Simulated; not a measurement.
# C_Ca (+2) in a 54-atom cell of CaO (Fm-3m)

Wanted: the geometry of C_Ca at charge +2 in CaO (Fm-3m), and the states that it brings. We take a cell of 54 host atoms with 1 Ca taken out and 1 C put in.

Program: an electronic-structure code. Level of theory: plane-wave PAW DFT, r2SCAN; relaxation and single points of a defect supercell at fixed charge in a uniform background. Results are calculated unless marked as measured.

## Step 1: The structure

The cell holds 54 atoms: 26 Ca, 27 O and 1 C. Its edges and angles: a = 10.173 Å, b = 10.173 Å, c = 10.173 Å, α = 60.0°, β = 60.0°, γ = 60.0°. It derives from CaO (space group Fm-3m). Nearest the centre at fractional (0.667, 0.667, 0.333): C51 at 0.00 Å, O28 at 2.40 Å, O44 at 2.40 Å, O32 at 2.40 Å, O34 at 2.40 Å, O46 at 2.40 Å, O50 at 2.40 Å, Ca21 at 3.39 Å. The cell carries charge +2.

Coordinates:

```xyz
54
Lattice="0.0000 7.1931 7.1931 7.1931 0.0000 7.1931 7.1931 7.1931 0.0000" Properties=species:S:1:pos:R:3 pbc="T T T"
Ca    0.0000    0.0000    0.0000
O     2.3977    2.3977    2.3977
Ca    2.3977    2.3977    0.0000
O     4.7954    4.7954    2.3977
Ca    4.7954    4.7954    0.0000
O     7.1931    7.1931    2.3977
Ca    2.3977    0.0000    2.3977
O     4.7954    2.3977    4.7954
Ca    4.7954    2.3977    2.3977
O     7.1931    4.7954    4.7954
Ca    7.1931    4.7954    2.3977
O     9.5908    7.1931    4.7954
Ca    4.7954    0.0000    4.7954
O     7.1931    2.3977    7.1931
Ca    7.1931    2.3977    4.7954
O     9.5908    4.7954    7.1931
Ca    9.5908    4.7954    4.7954
O    11.9885    7.1931    7.1931
Ca    0.0000    2.3977    2.3977
O     2.3977    4.7954    4.7954
Ca    2.3977    4.7954    2.3977
O     4.7954    7.1931    4.7954
Ca    4.7954    7.1931    2.3977
O     7.1931    9.5908    4.7954
Ca    2.3977    2.3977    4.7954
O     4.7954    4.7954    7.1931
Ca    4.7954    4.7954    4.7954
O     7.1931    7.1931    7.1931
Ca    7.1931    7.1931    4.7954
O     9.5908    9.5908    7.1931
Ca    4.7954    2.3977    7.1931
O     7.1931    4.7954    9.5908
Ca    7.1931    4.7954    7.1931
O     9.5908    7.1931    9.5908
Ca    9.5908    7.1931    7.1931
O    11.9885    9.5908    9.5908
Ca    0.0000    4.7954    4.7954
O     2.3977    7.1931    7.1931
Ca    2.3977    7.1931    4.7954
O     4.7954    9.5908    7.1931
Ca    4.7954    9.5908    4.7954
O     7.1931   11.9885    7.1931
Ca    2.3977    4.7954    7.1931
O     4.7954    7.1931    9.5908
Ca    4.7954    7.1931    7.1931
O     7.1931    9.5908    9.5908
Ca    7.1931    9.5908    7.1931
O     9.5908   11.9885    9.5908
Ca    4.7954    4.7954    9.5908
O     7.1931    7.1931   11.9885
C     7.1931    7.1931    9.5908
O     9.5908    9.5908   11.9885
Ca    9.5908    9.5908    9.5908
O    11.9885   11.9885   11.9885
```

Known beforehand: the electronic dielectric constant, 3.85, and the static one, 16.67, computed on the host (DFPT, PBEsol, on the r2SCAN cell), and a cell off the functional's own equilibrium shifts the ionic part.

The cell's shortest repeat is 10.2 Å.

## Step 2: Relaxation, r2SCAN

Each atom starts 0.05 Å or so off its site in a random direction: a symmetric start keeps its symmetry, and would miss off-centre moves and Jahn–Teller distortions. Forces are taken at one point at (¼, ¼, ¼). The cell holds 2 electrons fewer than the neutral one, with a uniform background that keeps it neutral on the whole.

A first try with fixed occupations did not converge (80 cycles in all, 81 s). This run has a Fermi–Dirac width of 0.01 eV.

The input, qp2.relax_smeared/input.yaml:

```yaml
crystal:
  lattice:
    - [0.0, 2.39769239, 2.39769239]
    - [2.39769239, 0.0, 2.39769239]
    - [2.39769239, 2.39769239, 0.0]
  atoms:
    - { symbol: Ca, position: [0.0, 0.0, 0.0] }
    - { symbol: O, position: [0.5, 0.5, 0.5] }
  supercell: [3, 3, 3]
  defects: [{ substitution: { at: 50, symbol: C } }]
total_charge: 2
basis:
  ecutwfc: 500
  xc_grid: 2
hamiltonian:
  xc: r2scan
  pseudopotentials: { kind: paw, paw: { folder: soft_1 } }
kpoints:
  mp_grid: { grid: [1, 1, 1], shift: [0.25, 0.25, 0.25] }
scf:
  occupations: { method: fermi_dirac, width: 0.01 }
  max_iter: 80
output:
  forces: true
  charged_corrections: { epsilon: 3.85, static_epsilon: 16.67 }
relax:
  f_tol: 0.02
  max_steps: 80
  random_displacement: { amplitude: 0.05, seed: 5729 }
checkpoint:
  write: "../qp2.relax_smeared.run"
  compress: false
  write_wavefunctions: true
  write_every: 100000
```

Command:

```console
dft run input.yaml --threads 4 --pin off --max-ram 15073MiB --backend cpu --events-out ev --progress --plain --runs-dir out
```

Numbers of over 12 decimals in the logs are rounded to 6 here.

Output:

```text
[... repeated set-up lines and file paths are left out, and long positions are rounded to six places ...]
Engine: dft, aarch64-unknown-linux-gnu
Pseudopotentials: kind: paw
Pseudopotential: Ca, paw, valence charge 10, recommended cutoff 500 eV (meta_gga), soft_1/Ca.paw
Pseudopotential: O, paw, valence charge 6, recommended cutoff 500 eV (meta_gga), soft_1/O.paw
Pseudopotential: C, paw, valence charge 4, recommended cutoff 500 eV (meta_gga), soft_1/C.paw
Functional definition: r2SCAN
  parameter k0 = 0.174
  parameter k1 = 0.065
  parameter a1 = 4.9479
  exchange = r2scan_x(k0 = k0, k1 = k1, a1 = a1)
  correlation = r2scan_c
Crystal: 54 atoms, lattice volume = 744.345 Å³
Basis set: ecut = 500 eV, 18883 PW (Γ), exchange–correlation on 150×150×150 points (8 copies of the dense FFT grid, shifted against one another)
Bands: 266, of which v1, the nominal top of the filled ones, is band 212 counted from 1 (211 counted from 0)
Symmetry: 1 space group operations
k-points: 1
Non-local potential: Ca, projectors of the file, l = 0: 3, l = 1: 2, l = 2: 2
Non-local potential: O, projectors of the file, l = 0: 2, l = 1: 2, l = 2: 1
Non-local potential: C, projectors of the file, l = 0: 2, l = 1: 2, l = 2: 1
PAW form: soft (Blöchl's): semilocal exchange-correlation on the pseudo side does not see the compensation charge
PAW frozen core: Ca, regenerated for the run's functional (the file was generated under x = pbe(κ = 0.804, μ = 0.219515), c = pbe(β = 0.066725))
PAW frozen core: O, regenerated for the run's functional (the file was generated under x = pbe(κ = 0.804, μ = 0.219515), c = pbe(β = 0.066725))
PAW frozen core: C, regenerated for the run's functional (the file was generated under x = pbe(κ = 0.804, μ = 0.219515), c = pbe(β = 0.066725))
PAW one-centre angular grid: Ca, 302 points (default); XC on 160 Gauss nodes
PAW one-centre angular grid: O, 302 points (default); XC on 160 Gauss nodes
PAW one-centre angular grid: C, 302 points (default); XC on 219 of its mesh's 2255 points in the sphere
Initial density: superposition of atomic densities (chi_scale 0.1, normalization cell, long waves kept (reshape's long-wave potential 0.30 eV rms))
Initial wavefunctions: pseudopotential atomic-orbital guess
Functional: x = r2scan, c = r2scan; τ floored in thin density (d = 2e-4 eV/Å³)
SCF iter   1: F=—  HF=-63091.447226 eV  |F-HF|=—  |Δ(HF+E_count)|=         —  Δρ=9.51e-2  dr2=1.14e2  dr2_τ=2.08e0  ethr=3.10e-3  ⟨swp⟩=7.0  Hψ=1114  notcnv=0  defer=43
preconditioner: auto → Resta (q_TF=auto, 2.484 Å⁻¹)  ε∞=3.2  [insulator: Δε(μ)=0.759 eV  Ē_g=17.663 eV  σ=0.010 eV  W_gap=1.00  n_scr=180 (ndim 8)  ℏωp=26.3 eV  f_vac=0.000  D(μ)=0.00/eV (n_scr^D=0)  ε∞_Penn≈3.2]
SCF iter   2: F=—  HF=-63071.146448 eV  |F-HF|=—  |Δ(HF+E_count)|=    2.03e1  Δρ=4.03e-2  dr2=1.30e1  dr2_τ=1.87e0  ethr=3.10e-3  ⟨swp⟩=4.0  Hψ=918  notcnv=0  defer=50
SCF iter   3: F=—  HF=-63070.439701 eV  |F-HF|=—  |Δ(HF+E_count)|=   7.07e-1  Δρ=2.22e-2  dr2=4.09e0  dr2_τ=3.07e-1  ethr=3.06e-3  ⟨swp⟩=2.0  Hψ=409  notcnv=0  defer=47
SCF iter   4: F=—  HF=-63071.141301 eV  |F-HF|=—  |Δ(HF+E_count)|=   7.02e-1  Δρ=1.83e-2  dr2=2.93e0  dr2_τ=2.17e-1  ethr=9.64e-4  ⟨swp⟩=2.0  Hψ=396  notcnv=0  defer=47
SCF iter   5: F=—  HF=-63071.203513 eV  |F-HF|=—  |Δ(HF+E_count)|=   6.22e-2  Δρ=9.66e-3  dr2=7.57e-1  dr2_τ=6.01e-2  ethr=6.92e-4  ⟨swp⟩=2.0  Hψ=298  notcnv=0  defer=47
SCF iter   6: F=—  HF=-63071.166654 eV  |F-HF|=—  |Δ(HF+E_count)|=   3.69e-2  Δρ=3.64e-3  dr2=9.56e-2  dr2_τ=1.06e-2  ethr=1.79e-4  ⟨swp⟩=2.0  Hψ=305  notcnv=0  defer=47
SCF iter   7: F=—  HF=-63071.180158 eV  |F-HF|=—  |Δ(HF+E_count)|=   1.35e-2  Δρ=2.17e-3  dr2=4.92e-2  dr2_τ=3.81e-3  ethr=2.25e-5  ⟨swp⟩=3.0  Hψ=331  notcnv=0  defer=47
SCF iter   8: F=—  HF=-63071.179245 eV  |F-HF|=—  |Δ(HF+E_count)|=   9.13e-4  Δρ=8.24e-4  dr2=1.10e-2  dr2_τ=5.31e-4  ethr=1.16e-5  ⟨swp⟩=3.0  Hψ=282  notcnv=0  defer=47
SCF iter   9: F=—  HF=-63071.179089 eV  |F-HF|=—  |Δ(HF+E_count)|=   1.56e-4  Δρ=4.31e-4  dr2=4.36e-3  dr2_τ=1.31e-4  ethr=2.60e-6  ⟨swp⟩=2.0  Hψ=225  notcnv=0  defer=47
SCF iter  10: F=—  HF=-63071.180187 eV  |F-HF|=—  |Δ(HF+E_count)|=   1.10e-3  Δρ=3.66e-4  dr2=2.13e-3  dr2_τ=1.04e-4  ethr=1.03e-6  ⟨swp⟩=2.0  Hψ=303  notcnv=0  defer=47
SCF iter  11: F=—  HF=-63071.179908 eV  |F-HF|=—  |Δ(HF+E_count)|=   2.79e-4  Δρ=1.80e-4  dr2=6.21e-4  dr2_τ=2.60e-5  ethr=5.02e-7  ⟨swp⟩=2.0  Hψ=308  notcnv=0  defer=47
SCF iter  12: F=—  HF=-63071.179846 eV  |F-HF|=—  |Δ(HF+E_count)|=   6.13e-5  Δρ=1.30e-4  dr2=1.78e-4  dr2_τ=1.47e-5  ethr=1.46e-7  ⟨swp⟩=2.0  Hψ=299  notcnv=0  defer=47
SCF iter  13: F=—  HF=-63071.179831 eV  |F-HF|=—  |Δ(HF+E_count)|=   1.55e-5  Δρ=6.21e-5  dr2=5.43e-5  dr2_τ=3.06e-6  ethr=4.21e-8  ⟨swp⟩=2.0  Hψ=322  notcnv=0  defer=47
SCF iter  14: F=—  HF=-63071.179830 eV  |F-HF|=—  |Δ(HF+E_count)|=   1.19e-6  Δρ=3.72e-5  dr2=1.68e-5  dr2_τ=1.04e-6  ethr=1.28e-8  ⟨swp⟩=2.0  Hψ=299  notcnv=0  defer=47
SCF iter  15: F=-63071.179822 eV  HF=-63071.179829 eV  |F-HF|=6.53e-6  |Δ(HF+E_count)|=   8.78e-7  Δρ=2.38e-5  dr2=8.18e-6  dr2_τ=4.83e-7  ethr=2.36e-9  ⟨swp⟩=3.0  Hψ=592  notcnv=0
SCF 1 converged in 15 iterations: F = -63071.179822 eV  dr2 = 8.18e-6
  greatest PAW one-centre occupation: 0.995 electrons in one spin orbital (limit 2), on the Ca atom at site 28 (counted from 0), in its partial waves of l = 0
relax step   1: F+E_penalty+E_count = -63071.17982235 eV  Δ(F+E_penalty+E_count) = +0.000e0 eV  max|allowed force component| = 8.354e-1 eV/Å  Δτ_max = 0.0000 Å  (15 SCF iters, dr2 threshold 1.00e-5 eV, accepted)
[... the SCF cycles and remarks between the steps are left out from here to the last step ...]
relax step   2: F+E_penalty+E_count = -63071.40475228 eV  Δ(F+E_penalty+E_count) = -2.249e-1 eV  max|allowed force component| = 9.261e-1 eV/Å  Δτ_max = 0.1721 Å  (10 SCF iters, dr2 threshold 4.36e-5 eV, accepted)
relax step   3: F+E_penalty+E_count = -63071.94663923 eV  Δ(F+E_penalty+E_count) = -5.419e-1 eV  max|allowed force component| = 9.949e-1 eV/Å  Δτ_max = 0.0798 Å  (11 SCF iters, dr2 threshold 5.36e-5 eV, accepted)
relax step   4: F+E_penalty+E_count = -63072.45866634 eV  Δ(F+E_penalty+E_count) = -5.120e-1 eV  max|allowed force component| = 2.185e0 eV/Å  Δτ_max = 0.1961 Å  (12 SCF iters, dr2 threshold 1.00e-4 eV, accepted)
relax step   5: F+E_penalty+E_count = -63073.51809170 eV  Δ(F+E_penalty+E_count) = -1.059e0 eV  max|allowed force component| = 4.223e0 eV/Å  Δτ_max = 0.1950 Å  (14 SCF iters, dr2 threshold 1.00e-4 eV, accepted)
[...]
relax step  10: F+E_penalty+E_count = -63076.42946564 eV  Δ(F+E_penalty+E_count) = -5.474e-1 eV  max|allowed force component| = 3.120e0 eV/Å  Δτ_max = 0.1461 Å  (11 SCF iters, dr2 threshold 1.00e-4 eV, accepted)
relax step  11: F+E_penalty+E_count = -63077.45784257 eV  Δ(F+E_penalty+E_count) = -1.028e0 eV  max|allowed force component| = 4.276e0 eV/Å  Δτ_max = 0.1954 Å  (9 SCF iters, dr2 threshold 1.00e-4 eV, accepted)
relax step  12: F+E_penalty+E_count = -63078.36362789 eV  Δ(F+E_penalty+E_count) = -9.058e-1 eV  max|allowed force component| = 2.952e0 eV/Å  Δτ_max = 0.1985 Å  (7 SCF iters, dr2 threshold 1.00e-4 eV, accepted)
relax step  13: F+E_penalty+E_count = -63079.55259898 eV  Δ(F+E_penalty+E_count) = -1.189e0 eV  max|allowed force component| = 3.242e0 eV/Å  Δτ_max = 0.1992 Å  (7 SCF iters, dr2 threshold 1.00e-4 eV, accepted)
relax step  14: F+E_penalty+E_count = -63080.83755780 eV  Δ(F+E_penalty+E_count) = -1.285e0 eV  max|allowed force component| = 3.540e0 eV/Å  Δτ_max = 0.1945 Å  (6 SCF iters, dr2 threshold 1.00e-4 eV, accepted)
relax step  15: F+E_penalty+E_count = -63081.46426996 eV  Δ(F+E_penalty+E_count) = -6.267e-1 eV  max|allowed force component| = 1.648e0 eV/Å  Δτ_max = 0.2000 Å  (6 SCF iters, dr2 threshold 1.00e-4 eV, accepted)
relax step  16: F+E_penalty+E_count = -63081.48835539 eV  Δ(F+E_penalty+E_count) = -2.409e-2 eV  max|allowed force component| = 3.673e-1 eV/Å  Δτ_max = 0.1197 Å  (6 SCF iters, dr2 threshold 1.00e-4 eV, accepted)
relax step  17: F+E_penalty+E_count = -63081.53317977 eV  Δ(F+E_penalty+E_count) = -4.482e-2 eV  max|allowed force component| = 3.273e-2 eV/Å  Δτ_max = 0.0620 Å  (6 SCF iters, dr2 threshold 8.43e-6 eV, accepted)
SCF iter   1: F=—  HF=-63081.530590 eV  |F-HF|=—  |Δ(HF+E_count)|=         —  Δρ=3.05e-4  dr2=5.36e-4  dr2_τ=5.62e-3  ethr=6.05e-7  ⟨swp⟩=6.0  Hψ=820  notcnv=0  defer=50
SCF iter   2: F=—  HF=-63081.532123 eV  |F-HF|=—  |Δ(HF+E_count)|=   1.53e-3  Δρ=1.50e-4  dr2=1.23e-4  dr2_τ=1.36e-5  ethr=1.26e-7  ⟨swp⟩=2.0  Hψ=522  notcnv=0  defer=50
SCF iter   3: F=—  HF=-63081.532122 eV  |F-HF|=—  |Δ(HF+E_count)|=   1.16e-6  Δρ=6.95e-5  dr2=2.81e-5  dr2_τ=4.41e-6  ethr=2.89e-8  ⟨swp⟩=2.0  Hψ=402  notcnv=0  defer=50
SCF iter   4: F=—  HF=-63081.533568 eV  |F-HF|=—  |Δ(HF+E_count)|=   1.45e-3  Δρ=1.87e-5  dr2=1.88e-6  dr2_τ=3.05e-7  ethr=6.63e-9  ⟨swp⟩=2.0  Hψ=321  notcnv=0  defer=50
SCF iter   5: F=—  HF=-63081.533569 eV  |F-HF|=—  |Δ(HF+E_count)|=   1.08e-6  Δρ=5.38e-6  dr2=2.27e-7  dr2_τ=3.09e-8  ethr=4.44e-10  ⟨swp⟩=2.0  Hψ=428  notcnv=0  defer=50
SCF iter   6: F=-63081.533569 eV  HF=-63081.533569 eV  |F-HF|=1.20e-9  |Δ(HF+E_count)|=   1.69e-8  Δρ=2.55e-6  dr2=3.38e-8  dr2_τ=3.94e-9  ethr=2.36e-11  ⟨swp⟩=5.0  Hψ=877  notcnv=0
SCF 18 converged in 6 iterations: F = -63081.533569 eV  dr2 = 3.38e-8
relax step  18: F+E_penalty+E_count = -63081.53356908 eV  Δ(F+E_penalty+E_count) = -3.893e-4 eV  max|allowed force component| = 8.329e-3 eV/Å  Δτ_max = 0.0042 Å  (6 SCF iters, accepted)
NSCF: frozen V_eff on 1 k-points
the band table was solved once a step of the walk had ended and its energy, with any forces and stress, was formed, with the checks that follow a solve (1125 applications of the Hamiltonian). They found nothing against the state; [...]
iter 1 solved again at ethr=7.96e-12 eV; its pass at ethr=3.10e-3 eV (dr2=3.38e-8 eV) is discarded
SCF iter   1: F=—  HF=-63081.533569 eV  |F-HF|=—  |Δ(HF+E_count)|=         —  Δρ=2.55e-6  dr2=3.38e-8  dr2_τ=3.94e-9  ethr=7.96e-12  ⟨swp⟩=1.0  Hψ=738  notcnv=0
SCF iter   2: F=-63081.533569 eV  HF=-63081.533569 eV  |F-HF|=3.00e-9  |Δ(HF+E_count)|=   5.69e-9  Δρ=1.16e-6  dr2=8.68e-9  dr2_τ=9.50e-10  ethr=7.96e-12  ⟨swp⟩=4.0  Hψ=678  notcnv=0
SCF 19 converged in 2 iterations: F = -63081.533569 eV  dr2 = 8.68e-9
NSCF: frozen V_eff on 1 k-points
the band table was solved once a step of the walk had ended and its energy, with any forces and stress, was formed, with the checks that follow a solve (863 applications of the Hamiltonian). They found nothing against the state; [...]
SCF converged after 2 iterations
Free energy (F): -63081.533569 eV
Harris-Foulkes:  -63081.533569 eV  (|F-HF|=3.00e-9)
Internal energy: -63081.533569 eV  (E = F + TS)
E sigma→0 (E₀):  -63081.533569 eV
Fermi energy:    9.376502 eV
--- Per-component energies (eV) ---
  E_band       = -3071.832533
  E_kinetic    = 11332.353335
  E_local      = -24396.579401  (includes V_loc(G=0)·N_el)
  E_nonlocal   = 3745.649219
  E_hartree    = 8181.346161
  E_xc         = -5302.993758
  E_vxc        = -7552.329085  (∫ρ·V_xc dr)
  E_paw        = -27195.851733  (= ΣΔE_a)
  E_vpaw       = -3029.259398  (= ΣTr[D̂ρ^β])
  E_aug_tail   = 0.007233  (compensation charges beyond the density's cutoff)
  E_vtau       = 465.631679  (kinetic-family band-sum trace: ∫τ·v_τ [+ j·A + Jᵃ·Aᵃ] dr)
  E_ewald      = -29438.840138
  E_core_change = -6.624488  (= ΣΔE_core)
  E_smearing   = -0.000000  (= −TS)
  E_closure    = 0.000000  (closes the sum)
  E_deformation_potential = 37.801424  (in the stress; not in F)
  Σ components = -63081.533569   (vs F -63081.533569, Δ=0.00e0)
--- Forces (eV/Å), atoms counted from 1 ---
  atom   1  Ca    -0.00127280    -0.00018326    -0.00126992
  atom   2  O     -0.00040622    -0.00021294    -0.00096921
  [... 25 atoms left out ...]
  atom  28  O     -0.00055895    -0.00069640    -0.00465480
  [... 3 atoms left out ...]
  atom  32  O      0.00377005    -0.00215430     0.00112689
  atom  33  Ca    -0.00009156     0.00189918    -0.00128490
  atom  34  O      0.00190801    -0.00448616     0.00046109
  atom  35  Ca    -0.00240946     0.00193265     0.00169058
  [... 8 atoms left out ...]
  atom  44  O     -0.00520054    -0.00008501    -0.00180919
  atom  45  Ca     0.00586569    -0.00222040     0.00511265
  atom  46  O      0.00001099     0.00197986    -0.00072431
  [... 3 atoms left out ...]
  atom  50  O      0.00157115    -0.00295677     0.00123934
  atom  51  C      0.00371623    -0.00026209     0.00535461
  [... 3 atoms left out ...]
  max |Σ_I F_I| component: 1.24e-2 eV/Å
--- Charged-cell corrections in eV (Makov–Payne, q = +2.000 e, ε = 16.670) ---
  F (periodic)     = -63081.533569  (uncorrected; the corrections below are reported, never added to it)
  E_corr1          = +0.550589  (monopole, q²α_M/2εL)
  F Makov-Payne    = -63080.982980  (F + E_corr1; no measured alignment; for a localised charge, not one spread in a band: unchecked)
  no potential alignment in this run, which stands beside a crystal: run the host's input off dft write-host-input, and read the two finished runs by dft place-levels (neither reads a slab, a wire or a sheet, whose cell leaves a vacuum)
--- Band table (eV) ---
  k-point 0: bands = ["-32.0264", "-31.9846", "-31.9831", "-31.9042", [... 258 left out ...] "15.5597", "15.5910", "15.6235", "15.6730"]
--- Relaxed structure (18 steps of the walk, 17 accepted, 0 SCFs on fresh bases) ---
  F+E_penalty+E_count = -63081.53356908 eV   max|allowed force component| = 8.329e-3 eV/Å
  atoms:
    - { symbol: Ca, position: [-0.000172, 0.004489, -0.002180] }
    - { symbol: O, position: [0.159410, 0.173774, 0.163960] }
    [... 25 atoms left out ...]
    - { symbol: O, position: [0.566189, 0.525166, 0.454422] }
    [... 3 atoms left out ...]
    - { symbol: O, position: [0.485418, 0.847542, 0.152684] }
    - { symbol: Ca, position: [0.333810, 0.677794, 0.321702] }
    - { symbol: O, position: [0.485409, 0.847649, 0.514397] }
    - { symbol: Ca, position: [0.333817, 0.677740, 0.666634] }
    [... 8 atoms left out ...]
    - { symbol: O, position: [0.787153, 0.525202, 0.233436] }
    - { symbol: Ca, position: [0.665487, 0.315222, 0.332713] }
    - { symbol: O, position: [0.787194, 0.524967, 0.454446] }
    [... 3 atoms left out ...]
    - { symbol: O, position: [0.847123, 0.847655, 0.152677] }
    - { symbol: C, position: [0.710808, 0.533149, 0.378070] }
    [... 3 atoms left out ...]
```

Run time: 5.9 min. Hardware: 4 threads of Arm Neoverse V1, shared host; peak memory 1.9 GiB; 23 min of CPU time.

The steps of the relaxation:

| step | energy less that of the first step (eV) | largest force component (eV/Å) |
| --- | --- | --- |
| 1 | 0.0000 | 0.8354 |
| 2 | -0.2249 | 0.9261 |
| 3 | -0.7668 | 0.9949 |
| 4 | -1.2788 | 2.1849 |
| 5 | -2.3383 | 4.2235 |
| 6 | -3.8994 | 2.0680 |
| 7 | -3.4060 | 17.6571 |
| 8 | -4.4262 | 2.1974 |
| 9 | -4.7023 | 1.5416 |
| 10 | -5.2496 | 3.1198 |
| 11 | -6.2780 | 4.2759 |
| 12 | -7.1838 | 2.9519 |
| 13 | -8.3728 | 3.2424 |
| 14 | -9.6577 | 3.5400 |
| 15 | -10.2844 | 1.6480 |
| 16 | -10.3085 | 0.3673 |
| 17 | -10.3534 | 0.0327 |
| 18 | -10.3537 | 0.0083 |

Relaxation step 7 was tried and not accepted.

The atoms that moved most (Å, from the sites as typed, ahead of the random displacement, the mean shift of all atoms taken out):

| atom | dx | dy | dz | length |
| --- | --- | --- | --- | --- |
| C51 | -0.642 | 0.642 | -0.642 | 1.112 |
| O28 | -0.150 | 0.151 | 0.658 | 0.692 |
| O44 | 0.658 | 0.151 | -0.150 | 0.692 |
| O46 | -0.151 | -0.657 | -0.151 | 0.690 |
| O50 | -0.001 | 0.002 | 0.203 | 0.203 |
| O34 | 0.203 | 0.002 | -0.001 | 0.203 |
| O32 | -0.002 | -0.202 | -0.001 | 0.202 |
| Ca45 | -0.138 | -0.010 | -0.138 | 0.195 |

The largest force component ends at 0.0083 eV/Å, within the tolerance of 0.02 eV/Å. The energy fell by 10.35 eV, counted from the randomly displaced start.

Neighbours of C51 at the end:

| atom | distance (Å) |
| --- | --- |
| O28 | 1.299 |
| O44 | 1.299 |
| O46 | 1.300 |
| Ca47 | 2.754 |
| Ca9 | 2.755 |
| Ca45 | 2.756 |
| O40 | 3.009 |
| O32 | 3.367 |
| O50 | 3.367 |
| O34 | 3.367 |

Among the atoms that came to bonding distance: O28–C51 1.30 Å (from 2.40); O44–C51 1.30 Å (from 2.40); O46–C51 1.30 Å (from 2.40).

(Part 1 of 2 ends here.)

[Logs are printed without paths, hosts, clocks, repeated set-up lines and the standing remarks that a program may print on its own settings, such as how far it seeks lower states.]

[Hosts, paths, dates, database ids (printed as entryN), source tags and the programs' standing remarks are cut or masked in the printed files.]

[A defect's name tells the site on which it was built; relaxed atoms can leave that site.]

[For some hosts the program warned that the k-mesh of the response run may be too coarse for force constants and the static dielectric constant; such warnings are not shown here.]
